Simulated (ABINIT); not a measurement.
## Ag (Silver): electron-phonon coupling

How strong is the electron-phonon coupling in Ag (Silver)?

Method: DFT LDA, scalar-relativistic, plane waves, PseudoDojo norm-conserving pseudopotentials, in ABINIT 10.8.3.

**1. Starting point**

Symmetry: Fm-3m, No. 225, cubic system. The conventional cell has a = 4.085 Å, b = 4.085 Å, c = 4.085 Å, α = 90.00°, β = 90.00°, γ = 90.00°. Nearest to Ag lie 12 Ag at 2.89 Å.

**2. A probe with smearing**

A first run with smearing and empty bands tells whether the crystal has a gap, which decides between fixed occupations and smearing later on.

probe.abi

```
# ground state
tolvrs 1.0d-08
prtden 1
prtwf 1

# basis, mesh and filling
ecut 39.0
ngkpt 8 8 8
nshiftk 1
shiftk 0.0 0.0 0.0
istwfk *1
occopt 7
tsmear 0.005
nband 16
nstep 100
diemac 9.0
prtebands 0
prtgsr 0

# cell and atoms
acell 5.459200992 5.459200992 5.459200992
rprim 
    0.0 0.7071067812 0.7071067812
    0.7071067812 0.0 0.7071067812
    0.7071067812 0.7071067812 0.0
ntypat 1
znucl 47
natom 1
typat 1
xred 
    0.0 0.0 0.0
pp_dirpath "./pseudo"
pseudos "Ag.upf"
```

Started as:

```sh
$ OMP_NUM_THREADS=1 mpirun -n 16 abinit probe.abi > probe.log
```

Numbers of over 12 decimals in the logs are rounded to 6 here.

probe.abo, the main output file:

```text
[banners, grids, parts of the stress and lines that vanish by symmetry left out]
- input  file    -> probe.abi
- output file    -> probe.abo
- root for input  files -> probei
[...]
Symmetries : space group Fm -3 m (#225); Bravais cF (face-center cubic)
[...]
mpw =        1363          nfft =       32768          nkpt =          29
[...]
== DATASET  1 ==================================================================
[...]
-    --> not optimal distribution: autoparal keyword recommended in input file <--
[...]
cutoff_energies: {ecut:  39.0, pawecutdg:  -1.0, }
[...]
ETOT  1  -154.93060178112    -1.549E+02 1.072E-01 7.897E+01
 ETOT  2  -154.95727137849    -2.667E-02 8.730E-02 1.039E+02
 ETOT  3  -154.98484335975    -2.757E-02 9.815E-03 3.560E-02
 ETOT  4  -154.98486720425    -2.384E-05 9.526E-04 1.085E-04
 ETOT  5  -154.98486721489    -1.064E-08 3.622E-04 1.715E-06
 ETOT  6  -154.98486721525    -3.669E-10 2.644E-04 1.289E-07
 ETOT  7  -154.98486721528    -2.876E-11 2.143E-04 1.236E-09
 At SCF step    7       vres2   =  1.24E-09 < tolvrs=  1.00E-08 =>converged.
[...]
sigma(1 1)=  2.51874486E-04  sigma(3 2)=  0.00000000E+00
  sigma(2 2)=  2.51874486E-04  sigma(3 1)=  0.00000000E+00
  sigma(3 3)=  2.51874486E-04  sigma(2 1)=  0.00000000E+00
[...]
convergence: {deltae: -2.876E-11, res2:  1.236E-09, residm:  2.143E-04, diffor: null, }
etotal    :  -1.54984867E+02
[...]
sigma(1 1)=  2.51874486E-04  sigma(3 2)=  0.00000000E+00
  sigma(2 2)=  2.51874486E-04  sigma(3 1)=  0.00000000E+00
  sigma(3 3)=  2.51874486E-04  sigma(2 1)=  0.00000000E+00
[...]
- sigma(1 1)=  7.41040321E+00  sigma(3 2)=  0.00000000E+00
- sigma(2 2)=  7.41040321E+00  sigma(3 1)=  0.00000000E+00
- sigma(3 3)=  7.41040321E+00  sigma(2 1)=  0.00000000E+00
[...]
fcart     -0.0000000000E+00 -0.0000000000E+00 -0.0000000000E+00
           strten      2.5187448566E-04  2.5187448566E-04  2.5187448566E-04
================================================================================

[key lines of the parts left out:]
pressure_GPa:  -7.4104E+00
```

Run time: 2.1 s. Hardware: 16 MPI ranks of Arm Neoverse V2, shared host.

This step gave:

- volume per atom: 17.05 Å³
- pressure: -7.410 GPa
- gap on the k-mesh: 0 eV

No gap opens on this mesh, so smearing is kept; the printed pressure holds the stress of the finite basis too.

**3. Relaxing the cell and atoms**

The harmonic expansion needs vanishing forces, and a free crystal bears no stress, so cell and atoms are brought to rest. Stress is more sensitive to the basis than forces are: the last 3 Ha under the cutoff are smoothed with ecutsm, and the cutoff is raised above that of the later runs.

relax.abi

```
# relaxation
ionmov 2
optcell 2
dilatmx 1.08
ntime 40
tolmxf 1.0d-05
tolvrs 1.0d-14
prtwf 0
prtden 0
chksymtnons 0

# basis, mesh and filling
ecut 48.0
ecutsm 3.0
ngkpt 12 12 12
nshiftk 1
shiftk 0.0 0.0 0.0
istwfk *1
occopt 7
tsmear 0.01
nband 16
nstep 100
diemac 1000000.0
prtebands 0
prtgsr 0

# cell and atoms
acell 5.459200992 5.459200992 5.459200992
rprim 
    0.0 0.7071067812 0.7071067812
    0.7071067812 0.0 0.7071067812
    0.7071067812 0.7071067812 0.0
ntypat 1
znucl 47
natom 1
typat 1
xred 
    0.0 0.0 0.0
pp_dirpath "./pseudo"
pseudos "Ag.upf"
```

Started as:

```sh
$ OMP_NUM_THREADS=1 mpirun -n 16 abinit relax.abi > relax.log
```

relax.abo, the main output file:

```text
[banners, grids, parts of the stress and lines that vanish by symmetry left out]
- input  file    -> relax.abi
- output file    -> relax.abo
- root for input  files -> relaxi
[...]
Symmetries : space group Fm -3 m (#225); Bravais cF (face-center cubic)
[...]
mpw =        2332          nfft =       64000          nkpt =          72
[...]
== DATASET  1 ==================================================================
[...]
cutoff_energies: {ecut:  48.0, pawecutdg:  -1.0, }
[...]
ETOT  1  -154.92590605270    -1.549E+02 1.079E-01 1.535E+02
 ETOT  2  -154.96278962819    -3.688E-02 3.169E-02 1.703E+02
 ETOT  3  -154.98606222471    -2.327E-02 5.245E-03 1.249E-01
 ETOT  4  -154.98608364053    -2.142E-05 1.268E-03 3.721E-04
 ETOT  5  -154.98608365516    -1.462E-08 1.297E-03 7.175E-06
[...]
At SCF step   10       vres2   =  6.18E-17 < tolvrs=  1.00E-14 =>converged.
[...]
sigma(1 1)=  2.43444878E-04  sigma(3 2)=  0.00000000E+00
  sigma(2 2)=  2.43444878E-04  sigma(3 1)=  0.00000000E+00
  sigma(3 3)=  2.43444878E-04  sigma(2 1)=  0.00000000E+00
[...]
convergence: {deltae: -1.222E-12, res2:  6.180E-17, residm:  8.322E-05, diffor: null, }
etotal    :  -1.54986084E+02
[...]
ETOT  1  -154.96368140802    -1.550E+02 2.072E+02 2.024E+02
[...]
At SCF step   10       vres2   =  1.25E-17 < tolvrs=  1.00E-14 =>converged.
[...]
sigma(1 1)=  1.66881537E-04  sigma(3 2)=  0.00000000E+00
  sigma(2 2)=  1.66881537E-04  sigma(3 1)=  0.00000000E+00
  sigma(3 3)=  1.66881537E-04  sigma(2 1)=  0.00000000E+00
[...]
convergence: {deltae: -8.754E-12, res2:  1.248E-17, residm:  5.665E+01, diffor: null, }
etotal    :  -1.54986600E+02
[...]
ETOT  1  -154.90526401444    -1.549E+02 1.035E+01 7.607E+02
[...]
At SCF step   10       vres2   =  9.34E-16 < tolvrs=  1.00E-14 =>converged.
[...]
sigma(1 1)= -2.62631249E-05  sigma(3 2)=  0.00000000E+00
  sigma(2 2)= -2.62631249E-05  sigma(3 1)=  0.00000000E+00
  sigma(3 3)= -2.62631249E-05  sigma(2 1)=  0.00000000E+00
[...]
convergence: {deltae: -9.351E-12, res2:  9.340E-16, residm:  1.889E-06, diffor: null, }
etotal    :  -1.54986974E+02
[...]
ETOT  1  -154.98520179325    -1.550E+02 3.311E-06 1.558E+01
[...]
At SCF step    9       vres2   =  1.60E-16 < tolvrs=  1.00E-14 =>converged.
[...]
sigma(1 1)=  2.13294478E-06  sigma(3 2)=  0.00000000E+00
  sigma(2 2)=  2.13294478E-06  sigma(3 1)=  0.00000000E+00
  sigma(3 3)=  2.13294478E-06  sigma(2 1)=  0.00000000E+00
[...]
convergence: {deltae:  1.762E-12, res2:  1.596E-16, residm:  7.831E-07, diffor: null, }
etotal    :  -1.54986982E+02
[...]
ETOT  1  -154.98697241924    -1.550E+02 1.335E-06 8.700E-02
[...]
ETOT  7  -154.98698229639    -3.467E-12 5.030E-06 7.849E-14
 ETOT  8  -154.98698229639     2.871E-12 1.168E-06 7.158E-17
 At SCF step    8       vres2   =  7.16E-17 < tolvrs=  1.00E-14 =>converged.
[...]
sigma(1 1)=  2.34279777E-08  sigma(3 2)=  0.00000000E+00
  sigma(2 2)=  2.34279777E-08  sigma(3 1)=  0.00000000E+00
  sigma(3 3)=  2.34279777E-08  sigma(2 1)=  0.00000000E+00
[...]
convergence: {deltae:  2.871E-12, res2:  7.158E-17, residm:  1.168E-06, diffor: null, }
etotal    :  -1.54986982E+02
[...]
At Broyd/MD step   5, gradients are converged :
[...]
sigma(1 1)=  2.34279777E-08  sigma(3 2)=  0.00000000E+00
  sigma(2 2)=  2.34279777E-08  sigma(3 1)=  0.00000000E+00
  sigma(3 3)=  2.34279777E-08  sigma(2 1)=  0.00000000E+00
[...]
- sigma(1 1)=  6.89274900E-04  sigma(3 2)=  0.00000000E+00
- sigma(2 2)=  6.89274900E-04  sigma(3 1)=  0.00000000E+00
- sigma(3 3)=  6.89274900E-04  sigma(2 1)=  0.00000000E+00
[...]
fcart     -0.0000000000E+00 -0.0000000000E+00 -0.0000000000E+00
           strten      2.3427977669E-08  2.3427977662E-08  2.3427977676E-08
================================================================================

[key lines of the parts left out:]
pressure_GPa:  -6.8927E-04
Total energy (etotal) [Ha]= -1.54986982296386E+02
```

It took 28 s on 16 MPI ranks; 7.4 min of CPU time.

Step by step:

```csv
step,energy less that of the first step (eV),largest force (eV/Å),volume (Å³)
1,0.0000,0.0000,17.05
2,-0.0140,0.0000,16.68
3,-0.0242,0.0000,15.94
4,-0.0245,0.0000,16.03
5,-0.0245,0.0000,16.03
```

```csv
"conventional cell, symmetrised",before,after,change
a (Å),4.085,4.002,-2.0 %
b (Å),4.085,4.002,-2.0 %
c (Å),4.085,4.002,-2.0 %
volume (Å³/atom),17.05,16.03,-6.0 %
```

Final coordinates:

```
Ag
1.0
     0.00000    2.00113    2.00113
     2.00113    0.00000    2.00113
     2.00113    2.00113    0.00000
Ag
1
Direct
  0.00000 0.00000 0.00000
```

This step gave:

| Quantity | Value |
| --- | --- |
| volume per atom | 16.03 Å³ |
| pressure | -6.89e-4 GPa |

The volume changes by -6.0 % in this run and stands -6.0 % from the first cell.

**4. Self-consistent run for the response**

The response is built on these wavefunctions, so the potential is converged far more tightly than an energy would need. Smearing stays on, as the first look found no gap above 0.3 eV.

gs.abi

```
# ground state
tolvrs 1.0d-16
prtden 1
prtwf 1

# basis, mesh and filling
ecut 39.0
ngkpt 12 12 12
nshiftk 1
shiftk 0.0 0.0 0.0
istwfk *1
occopt 7
tsmear 0.01
nband 16
nstep 100
diemac 1000000.0
prtebands 0
prtgsr 0

# cell and atoms
acell 5.34797542 5.34797542 5.34797542
rprim 
    0.0 0.7071067812 0.7071067812
    0.7071067812 0.0 0.7071067812
    0.7071067812 0.7071067812 0.0
ntypat 1
znucl 47
natom 1
typat 1
xred 
    0.0 0.0 0.0
pp_dirpath "./pseudo"
pseudos "Ag.upf"
```

Started as:

```sh
$ OMP_NUM_THREADS=1 mpirun -n 16 abinit gs.abi > gs.log
```

gs.abo, the main output file:

```text
[banners, grids, parts of the stress and lines that vanish by symmetry left out]
- input  file    -> gs.abi
- output file    -> gs.abo
- root for input  files -> gsi
[...]
Symmetries : space group Fm -3 m (#225); Bravais cF (face-center cubic)
[...]
mpw =        1283          nfft =       32768          nkpt =          72
[...]
== DATASET  1 ==================================================================
[...]
cutoff_energies: {ecut:  39.0, pawecutdg:  -1.0, }
[...]
ETOT  1  -154.93302469736    -1.549E+02 9.544E-02 8.753E+01
 ETOT  2  -154.96115313191    -2.813E-02 5.141E-03 9.995E+01
 ETOT  3  -154.98682740988    -2.567E-02 6.211E-03 1.670E-02
 ETOT  4  -154.98683399237    -6.582E-06 2.653E-03 1.283E-04
 ETOT  5  -154.98683400002    -7.652E-09 1.814E-03 3.136E-06
[...]
ETOT  9  -154.98683400039    -2.530E-12 1.489E-04 2.669E-16
 ETOT 10  -154.98683400039     5.826E-12 1.860E-04 7.261E-18
 At SCF step   10       vres2   =  7.26E-18 < tolvrs=  1.00E-16 =>converged.
[...]
sigma(1 1)=  2.51149931E-05  sigma(3 2)=  0.00000000E+00
  sigma(2 2)=  2.51149931E-05  sigma(3 1)=  0.00000000E+00
  sigma(3 3)=  2.51149931E-05  sigma(2 1)=  0.00000000E+00
[...]
convergence: {deltae:  5.826E-12, res2:  7.261E-18, residm:  1.860E-04, diffor: null, }
etotal    :  -1.54986834E+02
[...]
sigma(1 1)=  2.51149931E-05  sigma(3 2)=  0.00000000E+00
  sigma(2 2)=  2.51149931E-05  sigma(3 1)=  0.00000000E+00
  sigma(3 3)=  2.51149931E-05  sigma(2 1)=  0.00000000E+00
[...]
- sigma(1 1)=  7.38908607E-01  sigma(3 2)=  0.00000000E+00
- sigma(2 2)=  7.38908607E-01  sigma(3 1)=  0.00000000E+00
- sigma(3 3)=  7.38908607E-01  sigma(2 1)=  0.00000000E+00
[...]
fcart     -0.0000000000E+00 -0.0000000000E+00 -0.0000000000E+00
           strten      2.5114993087E-05  2.5114993087E-05  2.5114993087E-05
================================================================================

[key lines of the parts left out:]
pressure_GPa:  -7.3891E-01
```

Run time: 3.4 s. Hardware: 16 MPI ranks.

Read from the output:

* pressure: -0.7389 GPa

The cell stands at -0.74 GPa: the relaxation ran with a smoothed and higher cutoff, and the difference is a stress of the finite basis.

[end of part 1 of 5]

[Host names and launcher messages were left out of these logs when they were recorded.]

[Logs are printed without paths, hosts, clocks, repeated set-up lines and the standing remarks that a program may print on its own settings, such as how far it seeks lower states.]

[Hosts, paths, dates, database ids (printed as entryN), source tags and the programs' standing remarks are cut or masked in the printed files.]
